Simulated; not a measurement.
# Charge state −1 of Mg_Si (site 1) in CaMg3Si4O12 (C2)

Wanted: the geometry of Mg_Si (site 1) at charge −1 in CaMg3Si4O12 (C2), and the states that it brings. We take a cell of 80 host atoms with 1 Si taken out and 1 Mg put in.

Program: an electronic-structure code. Level of theory: plane-wave PAW DFT, PBEsol; relaxation and single points of a defect supercell at fixed charge in a uniform background. Results are calculated unless marked as measured.

### 1. Starting point

The cell holds 80 atoms: 4 Ca, 13 Mg, 15 Si and 48 O. Cell: a = 10.321 Å, b = 9.607 Å, c = 13.176 Å, α = 51.0°, β = 61.9°, γ = 82.7°. It derives from CaMg3Si4O12 (space group C2). Nearest the centre at fractional (0.603, 0.408, 0.302): Mg27 at 0.00 Å, O59 at 1.60 Å, O43 at 1.62 Å, O75 at 1.66 Å, O71 at 1.68 Å, Ca1 at 3.01 Å, Si23 at 3.08 Å, Si22 at 3.12 Å. The cell carries charge −1.

Known beforehand: the electronic dielectric constant, principal values (2.94, 2.96, 3.04), and the static one, principal values (7.02, 8.02, 8.51), from a response run on this crystal (DFPT, PBEsol) at that run's own cell.

The cell's shortest repeat is 9.6 Å.

The total moment is held at 1 μB.

### 2. Geometry, PBEsol

Each atom starts 0.05 Å or so off its site in a random direction. Forces are taken at one point at (¼, ¼, ¼). The cell holds 1 electron more than the neutral one, with a uniform background that keeps it neutral on the whole. The electron count is odd, so at least one spin is unpaired; this run locks the moment at 1 μB.

qm1_M1.relax/input.yaml

```yaml
crystal:
  lattice:
    - [-1.56522574, 8.88673613, 5.01060885]
    - [8.16220748, 0.0, 5.06687067]
    - [9.72743322, 8.88673613, 0.05626182]
  atoms:
    - { symbol: Ca, position: [0.40057932, 0.09942068, 0.40057932] }
    - { symbol: Ca, position: [0.40057932, 0.09942068, 0.90057932] }
    - { symbol: Ca, position: [0.90057932, 0.59942068, 0.40057932] }
    - { symbol: Ca, position: [0.90057932, 0.59942068, 0.90057932] }
    - { symbol: Mg, position: [0.20434025, 0.29565975, 0.20434025] }
    - { symbol: Mg, position: [0.20434025, 0.29565975, 0.70434025] }
    - { symbol: Mg, position: [0.70434025, 0.79565975, 0.20434025] }
    - { symbol: Mg, position: [0.70434025, 0.79565975, 0.70434025] }
    - { symbol: Mg, position: [0.04814516, 0.95185484, 0.04814516] }
    - { symbol: Mg, position: [0.04814516, 0.95185484, 0.54814516] }
    - { symbol: Mg, position: [0.54814516, 0.45185484, 0.04814516] }
    - { symbol: Mg, position: [0.54814516, 0.45185484, 0.54814516] }
    - { symbol: Mg, position: [0.37229638, 0.62770362, 0.37229638] }
    - { symbol: Mg, position: [0.37229638, 0.62770362, 0.87229638] }
    - { symbol: Mg, position: [0.87229638, 0.12770362, 0.37229638] }
    - { symbol: Mg, position: [0.87229638, 0.12770362, 0.87229638] }
    - { symbol: Si, position: [0.14703778, 0.34875196, 0.44414835] }
    - { symbol: Si, position: [0.14703778, 0.34875196, 0.94414835] }
    - { symbol: Si, position: [0.64703778, 0.84875196, 0.44414835] }
    - { symbol: Si, position: [0.64703778, 0.84875196, 0.94414835] }
    - { symbol: Si, position: [0.44414835, 0.06006191, 0.14703778] }
    - { symbol: Si, position: [0.44414835, 0.06006191, 0.64703778] }
    - { symbol: Si, position: [0.94414835, 0.56006191, 0.14703778] }
    - { symbol: Si, position: [0.94414835, 0.56006191, 0.64703778] }
    - { symbol: Si, position: [0.10340743, 0.90791398, 0.30247224] }
    - { symbol: Si, position: [0.10340743, 0.90791398, 0.80247224] }
    - { symbol: Si, position: [0.60340743, 0.40791398, 0.30247224] }
    - { symbol: Si, position: [0.60340743, 0.40791398, 0.80247224] }
    - { symbol: Si, position: [0.30247224, 0.68620635, 0.10340743] }
    - { symbol: Si, position: [0.30247224, 0.68620635, 0.60340743] }
    - { symbol: Si, position: [0.80247224, 0.18620635, 0.10340743] }
    - { symbol: Si, position: [0.80247224, 0.18620635, 0.60340743] }
    - { symbol: O, position: [0.18391684, 0.2127018, 0.4063647] }
    - { symbol: O, position: [0.18391684, 0.2127018, 0.9063647] }
    - { symbol: O, position: [0.68391684, 0.7127018, 0.4063647] }
    - { symbol: O, position: [0.68391684, 0.7127018, 0.9063647] }
    - { symbol: O, position: [0.4063647, 0.19701666, 0.18391684] }
    - { symbol: O, position: [0.4063647, 0.19701666, 0.68391684] }
    - { symbol: O, position: [0.9063647, 0.69701666, 0.18391684] }
    - { symbol: O, position: [0.9063647, 0.69701666, 0.68391684] }
    - { symbol: O, position: [0.06554872, 0.04019463, 0.3446763] }
    - { symbol: O, position: [0.06554872, 0.04019463, 0.8446763] }
    - { symbol: O, position: [0.56554872, 0.54019463, 0.3446763] }
    - { symbol: O, position: [0.56554872, 0.54019463, 0.8446763] }
    - { symbol: O, position: [0.3446763, 0.54958035, 0.06554872] }
    - { symbol: O, position: [0.3446763, 0.54958035, 0.56554872] }
    - { symbol: O, position: [0.8446763, 0.04958035, 0.06554872] }
    - { symbol: O, position: [0.8446763, 0.04958035, 0.56554872] }
    - { symbol: O, position: [0.23958827, 0.37304052, 0.00408905] }
    - { symbol: O, position: [0.23958827, 0.37304052, 0.50408905] }
    - { symbol: O, position: [0.73958827, 0.87304052, 0.00408905] }
    - { symbol: O, position: [0.73958827, 0.87304052, 0.50408905] }
    - { symbol: O, position: [0.00408905, 0.38328216, 0.23958827] }
    - { symbol: O, position: [0.00408905, 0.38328216, 0.73958827] }
    - { symbol: O, position: [0.50408905, 0.88328216, 0.23958827] }
    - { symbol: O, position: [0.50408905, 0.88328216, 0.73958827] }
    - { symbol: O, position: [0.01344268, 0.90595329, 0.23249688] }
    - { symbol: O, position: [0.01344268, 0.90595329, 0.73249688] }
    - { symbol: O, position: [0.51344268, 0.40595329, 0.23249688] }
    - { symbol: O, position: [0.51344268, 0.40595329, 0.73249688] }
    - { symbol: O, position: [0.23249688, 0.84810715, 0.01344268] }
    - { symbol: O, position: [0.23249688, 0.84810715, 0.51344268] }
    - { symbol: O, position: [0.73249688, 0.34810715, 0.01344268] }
    - { symbol: O, position: [0.73249688, 0.34810715, 0.51344268] }
    - { symbol: O, position: [0.45978569, 0.79368823, 0.05974129] }
    - { symbol: O, position: [0.45978569, 0.79368823, 0.55974129] }
    - { symbol: O, position: [0.95978569, 0.29368823, 0.05974129] }
    - { symbol: O, position: [0.95978569, 0.29368823, 0.55974129] }
    - { symbol: O, position: [0.05974129, 0.68678478, 0.45978569] }
    - { symbol: O, position: [0.05974129, 0.68678478, 0.95978569] }
    - { symbol: O, position: [0.55974129, 0.18678478, 0.45978569] }
    - { symbol: O, position: [0.55974129, 0.18678478, 0.95978569] }
    - { symbol: O, position: [0.28693546, 0.96796815, 0.1809872] }
    - { symbol: O, position: [0.28693546, 0.96796815, 0.6809872] }
    - { symbol: O, position: [0.78693546, 0.46796815, 0.1809872] }
    - { symbol: O, position: [0.78693546, 0.46796815, 0.6809872] }
    - { symbol: O, position: [0.1809872, 0.56410919, 0.28693546] }
    - { symbol: O, position: [0.1809872, 0.56410919, 0.78693546] }
    - { symbol: O, position: [0.6809872, 0.06410919, 0.28693546] }
    - { symbol: O, position: [0.6809872, 0.06410919, 0.78693546] }
  supercell: [1, 1, 1]
  defects: [{ substitution: { at: 26, symbol: Mg } }]
total_charge: -1
basis:
  ecutwfc: 420
  xc_grid: 2
hamiltonian:
  xc: pbesol
kpoints:
  mp_grid: { grid: [1, 1, 1], shift: [0.25, 0.25, 0.25] }
magnetization:
  spin_polarized: true
  initial_magnetization: 1
  spin_locking: { lock_magnetization: hard }
scf:
  occupations: { method: fixed }
  max_iter: 100
output:
  forces: true
  charged_corrections:
    epsilon: [[2.95, 0.0, 0.03], [0.0, 2.96, 0.0], [0.03, 0.0, 3.03]]
    static_epsilon: [[8.32, 0.0, -0.49], [0.0, 8.02, 0.0], [-0.49, 0.0, 7.21]]
relax:
  f_tol: 0.02
  max_steps: 80
  random_displacement: { amplitude: 0.05, seed: 2409 }
checkpoint:
  write: "../qm1_M1.relax.run"
  compress: false
  write_wavefunctions: true
  write_every: 100000
```

On the command line:

```sh
$ dft run input.yaml --threads 4 --pin off --max-ram 7536MiB --backend cpu --events-out ev --progress --plain --runs-dir out
```

Numbers of over 12 decimals in the logs are rounded to 6 here.

The program printed:

```text
[... repeated set-up lines and file paths are left out, and long positions are rounded to six places ...]
Engine: dft, aarch64-unknown-linux-gnu
Pseudopotentials: kind: paw
Pseudopotential: Ca, paw, valence charge 10, recommended cutoff 420 eV (normal), Ca.paw
Pseudopotential: Mg, paw, valence charge 10, recommended cutoff 420 eV (normal), Mg.paw
Pseudopotential: Si, paw, valence charge 4, recommended cutoff 420 eV (normal), Si.paw
Pseudopotential: O, paw, valence charge 6, recommended cutoff 420 eV (normal), O.paw
Functional definition: PBEsol
  exchange = pbesol_x
  correlation = pbesol_c
Crystal: 80 atoms, lattice volume = 867.851 Å³
Basis set: ecut = 420 eV, 16945 PW (Γ), exchange–correlation on 144×144×180 points (8 copies of the dense FFT grid, shifted against one another)
Bands: 340, of which v1, the nominal top of the filled ones, is band 260 counted from 1 (259 counted from 0)
Symmetry: 1 space group operations
k-points: 1
Non-local potential: Ca, projectors of the file, l = 0: 3, l = 1: 2, l = 2: 2
Non-local potential: Mg, projectors of the file, l = 0: 3, l = 1: 2, l = 2: 1
Non-local potential: Si, projectors of the file, l = 0: 2, l = 1: 2, l = 2: 2
Non-local potential: O, projectors of the file, l = 0: 2, l = 1: 2, l = 2: 1
PAW form: soft (Blöchl's): semilocal exchange-correlation on the pseudo side does not see the compensation charge
PAW frozen core: Ca, regenerated for the run's functional, and the local potential with it (the file was generated under x = pbe(κ = 0.804, μ = 0.219515), c = pbe(β = 0.066725))
PAW frozen core: Mg, regenerated for the run's functional, and the local potential with it (the file was generated under x = pbe(κ = 0.804, μ = 0.219515), c = pbe(β = 0.066725))
PAW frozen core: Si, regenerated for the run's functional, and the local potential with it (the file was generated under x = pbe(κ = 0.804, μ = 0.219515), c = pbe(β = 0.066725))
PAW frozen core: O, regenerated for the run's functional, and the local potential with it (the file was generated under x = pbe(κ = 0.804, μ = 0.219515), c = pbe(β = 0.066725))
PAW one-centre angular grid: Ca, 110 points (default); XC on 64 Gauss nodes
PAW one-centre angular grid: Mg, 110 points (default); XC on 64 Gauss nodes
PAW one-centre angular grid: Si, 110 points (default); XC on 64 Gauss nodes
PAW one-centre angular grid: O, 110 points (default); XC on 64 Gauss nodes
Initial density: superposition of atomic densities (chi_scale 0.1, normalization cell, long waves kept (reshape's long-wave potential 0.26 eV rms))
Starting moments: Σ|m| = 1 μB on 80 of 80 sites
Initial wavefunctions: pseudopotential atomic-orbital guess
Functional: x = pbesol(κ = 0.804, μ = 0.123457), c = pbesol(β = 0.046)
SCF iter   1: F=—  HF=-68403.768929 eV  |F-HF|=—  |Δ(HF+E_count)|=         —  Δρ=4.78e-2 (↑4.59e-2 ↓4.78e-2)  dr2=1.21e2  dr2_m=2.23e-1  M=1.000 μB ∫|m|=1.040 μB  β_m=0.30  ethr=3.10e-3  ⟨swp⟩=8.0  Hψ=2308  notcnv=0  defer=142
preconditioner: auto → Resta (q_TF=auto, 2.504 Å⁻¹)  ε∞=3.3  [insulator: Δε(μ)=0.231 eV  Ē_g=16.904 eV  n_scr=226 (ndim 8)  ℏωp=25.4 eV  f_vac=0.000  ε∞_Penn≈3.3]
spin=Collinear: Resta preconditioning applied to the charge; magnetization (m = ρ↑ − ρ↓) channel mixes plain (no charge-response kernel on spin).
SCF iter   2: F=—  HF=-68380.188736 eV  |F-HF|=—  |Δ(HF+E_count)|=    2.36e1  Δρ=3.22e-2 (↑2.88e-2 ↓3.22e-2)  dr2=4.62e1  dr2_m=3.88e-1  M=1.000 μB ∫|m|=1.076 μB  β_m=0.49  ethr=3.10e-3  ⟨swp⟩=4.0  Hψ=1141  notcnv=0  defer=151
SCF iter   3: F=—  HF=-68369.441839 eV  |F-HF|=—  |Δ(HF+E_count)|=    1.07e1  Δρ=2.90e-2 (↑1.49e-2 ↓2.90e-2)  dr2=1.45e1  dr2_m=9.62e-1  M=1.000 μB ∫|m|=1.154 μB  β_m=0.46  ethr=3.10e-3  ⟨swp⟩=5.0  Hψ=1230  notcnv=0  defer=156
SCF iter   4: F=—  HF=-68367.097992 eV  |F-HF|=—  |Δ(HF+E_count)|=    2.34e0  Δρ=2.18e-2 (↑8.24e-3 ↓2.18e-2)  dr2=7.31e0  dr2_m=7.16e-1  M=1.000 μB ∫|m|=1.181 μB  β_m=0.47  ethr=2.79e-3  ⟨swp⟩=2.5  Hψ=1006  notcnv=0  defer=157
SCF iter   5: F=—  HF=-68366.945982 eV  |F-HF|=—  |Δ(HF+E_count)|=   1.52e-1  Δρ=1.90e-2 (↑5.65e-3 ↓1.90e-2)  dr2=4.86e0  dr2_m=6.05e-1  M=1.000 μB ∫|m|=1.159 μB  β_m=0.43  ethr=1.41e-3  ⟨swp⟩=3.0  Hψ=835  notcnv=0  defer=157
SCF iter   6: F=—  HF=-68366.504641 eV  |F-HF|=—  |Δ(HF+E_count)|=   4.41e-1  Δρ=1.36e-2 (↑2.48e-3 ↓1.36e-2)  dr2=2.31e0  dr2_m=3.51e-1  M=1.000 μB ∫|m|=1.132 μB  β_m=0.64  ethr=9.36e-4  ⟨swp⟩=2.0  Hψ=854  notcnv=0  defer=157
SCF iter   7: F=—  HF=-68366.325150 eV  |F-HF|=—  |Δ(HF+E_count)|=   1.79e-1  Δρ=6.58e-3 (↑1.21e-3 ↓6.58e-3)  dr2=3.18e-1  dr2_m=8.20e-2  M=1.000 μB ∫|m|=1.095 μB  β_m=0.63  ethr=4.44e-4  ⟨swp⟩=3.5  Hψ=688  notcnv=0  defer=157
SCF iter   8: F=—  HF=-68366.313818 eV  |F-HF|=—  |Δ(HF+E_count)|=   1.13e-2  Δρ=2.93e-3 (↑9.66e-4 ↓2.93e-3)  dr2=9.44e-2  dr2_m=1.46e-2  M=1.000 μB ∫|m|=1.090 μB  β_m=0.65  ethr=6.14e-5  ⟨swp⟩=3.0  Hψ=832  notcnv=0  defer=157
SCF iter   9: F=—  HF=-68366.324696 eV  |F-HF|=—  |Δ(HF+E_count)|=   1.09e-2  Δρ=7.62e-3 (↑4.51e-4 ↓7.62e-3)  dr2=5.50e-1  dr2_m=1.15e-1  M=1.000 μB ∫|m|=1.095 μB  β_m=0.69  ethr=1.82e-5  ⟨swp⟩=2.5  Hψ=1000  notcnv=0  defer=157  recentre
[...]
relax step  10: F+E_penalty+E_count = -68373.23237256 eV  Δ(F+E_penalty+E_count) = +9.958e-3 eV  max|allowed force component| = 1.245e-1 eV/Å  Δτ_max = 0.1195 Å  (10 SCF iters, dr2 threshold 5.58e-7 eV, rejected (line search))
relax step  11: F+E_penalty+E_count = -68373.24824191 eV  Δ(F+E_penalty+E_count) = -5.911e-3 eV  max|allowed force component| = 1.036e-1 eV/Å  Δτ_max = 0.0581 Å  (11 SCF iters, accepted)
relax step  12: F+E_penalty+E_count = -68373.24598255 eV  Δ(F+E_penalty+E_count) = +2.259e-3 eV  max|allowed force component| = 1.163e-1 eV/Å  Δτ_max = 0.1000 Å  (9 SCF iters, dr2 threshold 1.02e-6 eV, rejected (line search))
relax step  13: F+E_penalty+E_count = -68373.25249160 eV  Δ(F+E_penalty+E_count) = -4.250e-3 eV  max|allowed force component| = 4.303e-2 eV/Å  Δτ_max = 0.0483 Å  (10 SCF iters, accepted)
relax step  14: F+E_penalty+E_count = -68373.25235145 eV  Δ(F+E_penalty+E_count) = +1.401e-4 eV  max|allowed force component| = 6.396e-2 eV/Å  Δτ_max = 0.0180 Å  (9 SCF iters, rejected (line search))
[...]
relax step  15: F+E_penalty+E_count = -68373.25330636 eV  Δ(F+E_penalty+E_count) = -8.148e-4 eV  max|allowed force component| = 1.339e-2 eV/Å  Δτ_max = 0.0088 Å  (9 SCF iters, accepted)
NSCF: frozen V_eff on 1 k-points
the band table was solved once a step of the walk had ended and its energy, with any forces and stress, was formed, with the checks that follow a solve (3105 applications of the Hamiltonian). They found nothing against the state; [...]
SCF converged after 9 iterations
Stability checked in part: among states of this total moment the steps that led to this state did not find it unstable. No probe was made; neither looks for a lower state of another moment (fixed_total_moment; see scf.lower_state_search)
Magnetization: 1.0000 μB (260.0000 up, 259.0000 down)
Absolute magnetization: 1.0881 μB (∫|ρ↑−ρ↓|, with the PAW one-centre terms)
Spin contamination: 0.0029 ħ² per cell (⟨S²⟩ above its minimum at these occupations)
Per-site moments (μB) at R_I (Å): [(-0.00169062, 0.918547), (2.5861197826114744e-5, 0.916111), (1.4500533995913167e-5, 0.923343), [... 77 left out ...]
Free energy (F): -68373.253306 eV
Harris-Foulkes:  -68373.253306 eV  (|F-HF|=1.18e-9)
Internal energy: -68373.253306 eV  (E = F + TS)
E sigma→0 (E₀):  -68373.253306 eV
Fermi energy:    5.839843 (↑ 5.830964, ↓ 5.839843) eV
--- Per-component energies (eV) ---
  E_band       = -5100.158230
  E_kinetic    = 11339.775461
  E_local      = -41356.791584  (includes V_loc(G=0)·N_el)
  E_nonlocal   = 4191.185379
  E_hartree    = 14779.566083
  E_xc         = -5303.845184
  E_vxc        = -6448.648492  (∫ρ·V_xc dr)
  E_paw        = -21827.709144  (= ΣΔE_a)
  E_vpaw       = -2384.932322  (= ΣTr[D̂ρ^β])
  E_aug_tail   = 0.121025  (compensation charges beyond the density's cutoff)
  E_ewald      = -30198.962959
  E_core_change = 3.407616  (= ΣΔE_core)
  E_smearing   = -0.000000  (= −TS)
  E_closure    = -0.000000  (closes the sum)
  E_deformation_potential = -15.477242  (in the stress; not in F)
  Σ components = -68373.253306   (vs F -68373.253306, Δ=0.00e0)
--- Forces (eV/Å), atoms counted from 1 ---
  atom   1  Ca    -0.00039532    -0.00016891    -0.00004600
  atom   2  Ca     0.00046242    -0.00031551     0.00411625
  [... 4 atoms left out ...]
  atom   7  Mg    -0.00284454    -0.00026570    -0.00234463
  [... 5 atoms left out ...]
  atom  13  Mg    -0.00119533     0.00083501    -0.00046735
  [... 8 atoms left out ...]
  atom  22  Si    -0.00090853    -0.00262381    -0.00494374
  atom  23  Si    -0.00129003    -0.01262059    -0.00532596
  [... 3 atoms left out ...]
  atom  27  Mg    -0.00280065    -0.00671433     0.00094896
  [... 15 atoms left out ...]
  atom  43  O     -0.00172660    -0.00122882     0.00123732
  [... 15 atoms left out ...]
  atom  59  O      0.00784085     0.01287604     0.00077891
  [... 11 atoms left out ...]
  atom  71  O     -0.00464592    -0.00049150     0.00101158
  [... 3 atoms left out ...]
  atom  75  O     -0.00178921     0.00079445    -0.00237403
  [... 5 atoms left out ...]
  max |Σ_I F_I| component: 1.93e-5 eV/Å
--- Charged-cell corrections in eV (Makov–Payne, q = -1.000 e, ε = [[8.320, 0.000, -0.490], [0.000, 8.020, 0.000], [-0.490, 0.000, 7.210]]) ---
  F (periodic)     = -68373.253306  (uncorrected; the corrections below are reported, never added to it)
  E_corr1          = +0.277402  (monopole, q²α_M/2ε̄L, of the cell on which ε is isotropic)
  F Makov-Payne    = -68372.975905  (F + E_corr1; no measured alignment; for a localised charge, not one spread in a band: unchecked)
  no potential alignment in this run, which stands beside a crystal: run the host's input off dft write-host-input, and read the two finished runs by dft place-levels (neither reads a slab, a wire or a sheet, whose cell leaves a vacuum)
--- Band table (eV) ---
  k-point 0 ↑: bands = ["-67.0225", "-66.9586", "-66.8785", "-66.5288", [... 332 left out ...] "16.9385", "16.9637", "17.0108", "17.1045"]
  k-point 0 ↓: bands = ["-67.0225", "-66.9586", "-66.8785", "-66.5289", [... 332 left out ...] "16.9434", "16.9708", "17.0187", "17.1091"]
--- Relaxed structure (15 steps of the walk, 12 accepted, 0 SCFs on fresh bases) ---
  F+E_penalty+E_count = -68373.25330636 eV   max|allowed force component| = 1.339e-2 eV/Å
  atoms:
    - { symbol: Ca, position: [0.401140, 0.095765, 0.401513] }
    - { symbol: Ca, position: [0.406062, 0.103007, 0.889160] }
    [... 4 atoms left out ...]
    - { symbol: Mg, position: [0.705879, 0.800224, 0.198760] }
    [... 5 atoms left out ...]
    - { symbol: Mg, position: [0.380146, 0.638209, 0.366180] }
    [... 8 atoms left out ...]
    - { symbol: Si, position: [0.459674, 0.059650, 0.638268] }
    - { symbol: Si, position: [0.963553, 0.573029, 0.127163] }
    [... 3 atoms left out ...]
    - { symbol: Mg, position: [0.630725, 0.413911, 0.293930] }
    [... 15 atoms left out ...]
    - { symbol: O, position: [0.564980, 0.560848, 0.344531] }
    [... 15 atoms left out ...]
    - { symbol: O, position: [0.513425, 0.396721, 0.223154] }
    [... 11 atoms left out ...]
    - { symbol: O, position: [0.595102, 0.157711, 0.465817] }
    [... 3 atoms left out ...]
    - { symbol: O, position: [0.827801, 0.515877, 0.122426] }
    [... 5 atoms left out ...]
```

Wall time 7.1 min (4 threads of Arm Neoverse V2, shared host); peak memory 3.4 GiB; 28 min of CPU time.

Relaxation path:

```csv
step,energy less that of the first step (eV),largest force component (eV/Å)
1,0.0000,10.4874
2,-4.0822,5.3795
3,-6.4622,1.2246
4,-6.7039,0.6172
5,-6.8303,0.2458
6,-6.8539,0.1987
7,-6.8871,0.1920
8,-6.8943,0.2480
9,-6.9282,0.0765
10,-6.9182,0.1245
11,-6.9341,0.1036
12,-6.9319,0.1163
13,-6.9384,0.0430
14,-6.9382,0.0640
15,-6.9392,0.0134
```

Relaxation steps 10, 12, 14 were tried and not accepted.

The atoms that moved most (Å, from the sites as typed, ahead of the random displacement, the mean shift of all atoms taken out):

```csv
atom,dx,dy,dz,length
O75,-0.243,-0.150,0.448,0.532
O70,-0.118,0.348,0.347,0.505
O71,-0.235,0.375,0.034,0.444
Mg15,0.203,-0.106,-0.134,0.266
Mg27,-0.078,0.174,0.171,0.256
Mg14,0.159,-0.115,-0.147,0.245
O72,0.079,-0.165,-0.136,0.228
O74,-0.078,-0.085,0.192,0.224
```

The largest force component ends at 0.0134 eV/Å, within the tolerance of 0.02 eV/Å. The energy fell by 6.94 eV, counted from the randomly displaced start.

Neighbours of Mg27 at the end:

```csv
atom,distance (Å)
O43,1.847
O75,1.896
O59,1.916
O71,1.937
Si23,2.994
Si22,3.135
Mg7,3.147
Ca1,3.192
Mg12,3.225
```

(Part 1 of 2 ends here.)

[Logs are printed without paths, hosts, clocks, repeated set-up lines and the standing remarks that a program may print on its own settings, such as how far it seeks lower states.]

[Hosts, paths, dates, database ids (printed as entryN), source tags and the programs' standing remarks are cut or masked in the printed files.]

[A defect's name tells the site on which it was built; relaxed atoms can leave that site.]

[For some hosts the program warned that the k-mesh of the response run may be too coarse for force constants and the static dielectric constant; such warnings are not shown here.]
